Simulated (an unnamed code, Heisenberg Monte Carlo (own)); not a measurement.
## EuHfO3: the spin model worked by hand

The couplings of EuHfO3 come from one DFT run. What ordering temperature do they give in mean field, and can the program's values be reproduced by hand?

Main program and level: unnamed code; PBEsol with U = 6 eV on Eu f; plane-wave spin-polarised DFT, collinear, default PAW files, exchange couplings from one run's states.

In doubt: couplings from runs with rigid moments are approximate, which bears on exchange couplings and what follows from them.

### Step 1. Set-up

Symmetry: Pm-3m, No. 221, cubic system. Conventional cell: a = 4.098 Å, b = 4.098 Å, c = 4.098 Å, α = 90.00°, β = 90.00°, γ = 90.00°. Eu has 12 O at 2.90 Å nearest. Hf has 6 O at 2.05 Å nearest. O has 2 Hf at 2.05 Å and 4 Eu at 2.90 Å nearest. Farther neighbours and most contacts between anions are not listed.

As a file:

```cif
data_structure
_symmetry_space_group_name_H-M 'P 1'
_symmetry_Int_Tables_number 1
_cell_length_a 4.0977
_cell_length_b 4.0977
_cell_length_c 4.0977
_cell_angle_alpha 90.000
_cell_angle_beta 90.000
_cell_angle_gamma 90.000
_cell_volume 68.80
loop_
_atom_site_label
_atom_site_type_symbol
_atom_site_fract_x
_atom_site_fract_y
_atom_site_fract_z
_atom_site_occupancy
Eu1 Eu 0.50000 0.50000 0.50000 1
Hf2 Hf 0.00000 0.00000 0.00000 1
O3 O 0.50000 0.00000 0.00000 1
O4 O 0.00000 0.50000 0.00000 1
O5 O 0.00000 0.00000 0.50000 1
```

### Step 2. Given

Contents of input.yaml:

```yaml
crystal:
  lattice:
    - [4.0976867235, 0.0, 0.0]
    - [0.0, 4.0976867235, 0.0]
    - [0.0, 0.0, 4.0976867235]
  atoms:
    - { symbol: Eu, position: [0.5, 0.5, 0.5], spin: 6.9 }
    - { symbol: Hf, position: [0.0, 0.0, 0.0] }
    - { symbol: O, position: [0.5, 0.0, 0.0] }
    - { symbol: O, position: [0.0, 0.5, 0.0] }
    - { symbol: O, position: [0.0, 0.0, 0.5] }
magnetization:
  spin_polarized: true
kpoints:
  mp_grid: { grid: [8, 8, 8] }
  band_path:
    path:
      - [0.0, 0.0, 0.0]
      - [0.0, 0.5, 0.0]
      - [0.5, 0.5, 0.0]
      - [0.0, 0.0, 0.0]
      - [0.5, 0.5, 0.5]
      - [0.0, 0.5, 0.0]
      - [0.5, 0.5, 0.5]
    npoints: 11
hamiltonian:
  xc: pbesol
  hubbard:
    sites: [{ species: Eu, l: f, u_eff: 6.0 }]
    projectors: ortho-atomic
scf:
  occupations: { method: fermi_dirac, width: 0.05 }
  lower_state_search: "off"
output:
  write_bands: true
  eigenstates:
    nscf_kmesh: { grid: [8, 8, 8] }
    top_band: c93
    exchange_couplings: { magnetic: [{ species: Eu }] }
checkpoint:
  read: ground.run
```

On the command line:

```console
dft run input.yaml --threads 4 --pin off --max-ram 8192MiB --backend cpu --events-out ev --progress --plain --runs-dir out
```

Numbers of over 12 decimals in the logs are rounded to 6 here.

Output:

```text
[...]
k-point 1 ↑: bands = [... 27 lower, 13.0049, 13.0910, 13.1185, 13.1185, 13.2530, 13.2735, 13.2735, 15.9615, ... 6 higher]
  k-point 2 ↑: bands = [... 27 lower, 12.9738, 13.0145, 13.0822, 13.0822, 13.1145, 13.1981, 13.1981, 16.2332, ... 6 higher]
  k-point 34 ↓: bands = [... 27 lower, 18.6641, 18.6641, 18.6641, 20.6125, 20.6125, 20.6125, 21.0471, 21.6359, ... 6 higher]
Occupation matrices written to <dir>
[key lines of the parts left out:]
SCF converged after 2 iterations
Magnetization: 7.0000 μB (34.0000 up, 27.0000 down)
Free energy (F): -25953.674750 eV
Fermi energy:    14.684872 eV
```

The job ended after 46 s (4 threads of Intel Xeon 6975P-C (Granite Rapids), shared host; peak memory 2.2 GiB; 2.8 min of CPU time).

This run about the ferromagnetic state, at constrained moments, gave the couplings below. The convention is E = −Σ J_ij e_i·e_j over ordered pairs of unit vectors, so every pair counts twice and J > 0 favours parallel moments. The Eu atoms that carry the moments see the same couplings, so one of them stands for all; s is +1 for neighbours whose moment is parallel in this state and −1 for opposed ones.

```tsv
distance (Å)	neighbours z	s	J (meV)
4.10	6	+1	0.159
5.79	12	+1	0.0548
```

Shells beyond 5.79 Å are left out: from this cut on the running sum stays, over the next shells, within 2.5 % of the sum out to 10.0 Å, so closeness to the program's value is partly built in; the exercise shows the formula.

### Step 3. Mean-field temperature

In mean field each spin sees h = 2 J₀ m along its own direction, with J₀ = Σ z s J (the 2 comes from counting each pair twice). For classical unit spins m = coth x − 1/x with x = h/k_BT, which is x/3 for small x, so order sets in at k_BT = 2 J₀/3.

| distance (Å) | z × s × J | term (meV) | running J₀ (meV) | 2 J₀/3k_B (K) |
| --- | --- | --- | --- | --- |
| 4.10 | 6 × (+1) × (0.159) | 0.954 | 0.954 | 7.38 |
| 5.79 | 12 × (+1) × (0.0548) | 0.658 | 1.61 | 12.5 |

With k_B = 0.08617 meV/K: T = 2 × 1.612 / (3 × 0.08617) = 12.5 K. The program, summing all shells, gives 12.6 K.

### Step 4. A magnon energy

A small precession e_i ∝ exp(iq·R_i) about the ferromagnet obeys ħω(q) = (2g/μ)[J(0) − J(q)], without damping, with g = 2, μ = 6.999 the moment in Bohr magnetons that a rotation carries, and J(q) = Σ J cos(q·R). At the point M, q = (0.500, 0.500, 0.000) in fractions of the reciprocal vectors:

| distance (Å) | z | Σ cos(q·R) | (z − Σ cos) × J (meV) |
| --- | --- | --- | --- |
| 4.10 | 6 | -2.00 | 1.27 |
| 5.79 | 12 | -4.00 | 0.877 |

The sum is 2.15 meV, so ħω = 4 × 2.149 / 6.999 = 1.23 meV. The program's branch has 1.23 meV there.

### Step 5. Long waves

For small q, 1 − cos(q·R) ≈ (q·R)²/2, and the mean over directions gives q²R²/6. So ħω = D q² with D = (4/μ) Σ z J R²/6 = 3.63 meV Å² from the listed shells; the program's fit gives 3.75 meV Å². The two agree.

### Step 6. A check against total energies

The energy of a collinear order is −Σ z s J a spin, with the signs s of that order. Summed by program over every pair out to 10.0 Å, against the free energies of self-consistent runs at a smearing of 0.05 eV (meV a magnetic atom, above «ferro +»; q in fractions of the reciprocal vectors of the smallest cell):

| typed order | from the couplings | self-consistent | largest moment (μB) |
| --- | --- | --- | --- |
| antiferro q=(0,0,1/2) +− | 1.54 | 1.11 | 6.88 |
| antiferro q=(1/2,1/2,1/2) +− | 1.94 | 1.23 | 6.88 |
| antiferro q=(0,1/2,1/2) +− | 2.15 | 1.49 | 6.88 |

### Step 7. What came out

```json
{
 "J₀ from the table": "1.61 meV",
 "mean-field temperature by hand": "12.5 K",
 "mean-field temperature of the program": "12.6 K",
 "magnon at M, by hand and by the program": "1.23 and 1.23 meV",
 "spin-wave stiffness, by hand and by the program": "3.63 and 3.75 meV Å²"
}
```

**Reading.** The table gives J₀ = 1.61 meV and a mean-field temperature of 12.5 K, 1.1 % from the program's value. Summed by distance, the neighbours at 4.10 Å support the order most, with 0.954 meV. The couplings miss the energies of the other orders by up to 57 %; leaving out the last 1 Å of pairs moves the sums by up to 0.0115 meV. Fluctuations lower the estimate: 9.79 K by Tyablikov, 9.46 K by Monte Carlo (own code), smoothed heat-capacity peak and 10.6 K by its susceptibility peak, against 12.6 K in mean field.

Caveats: Couplings at another state differ pair by pair by 24 % of their summed size (both at constrained moments), so a Heisenberg model is only rough here. In sibling runs with other settings (the kind of rotation and strain; 1 of 7 at rigid moments) the mean-field temperature, where this order stays the lowest by its couplings, runs from 6.18 to 18.9 K. This exercise is set only for crystals whose listed pairs give the program's mean-field value within 4 %, so that agreement is no test of the method. Temperatures are for classical spins of fixed length. Couplings of f moments are uncertain: rigid ones can be several times the constrained ones, and both can miss. Leaving out the upper third of the empty bands moves the rigid couplings of this run by 19 % of the largest, so the sums are far from converged. The cell is a computed entry of a database, at its computed volume; whether it is the phase that this substance takes at low temperature was not checked, so the results belong to this structure alone. The program's own search for lower states was off in the run that this rests on. The 4f shell is half filled, so it carries no orbital moment to first order.

[Logs and program files are shortened in this print: banners, set-up blocks, solver, clock and traceback lines can be left out without a mark of their own.]

[Logs are printed without paths, hosts, clocks, repeated set-up lines and the standing remarks that a program may print on its own settings, such as how far it seeks lower states.]

[Hosts, paths, dates, database ids (printed as entryN), source tags and the programs' standing remarks are cut or masked in the printed files.]

[Where a cell is said to come from a database of computed structures, the database is the Materials Project.]
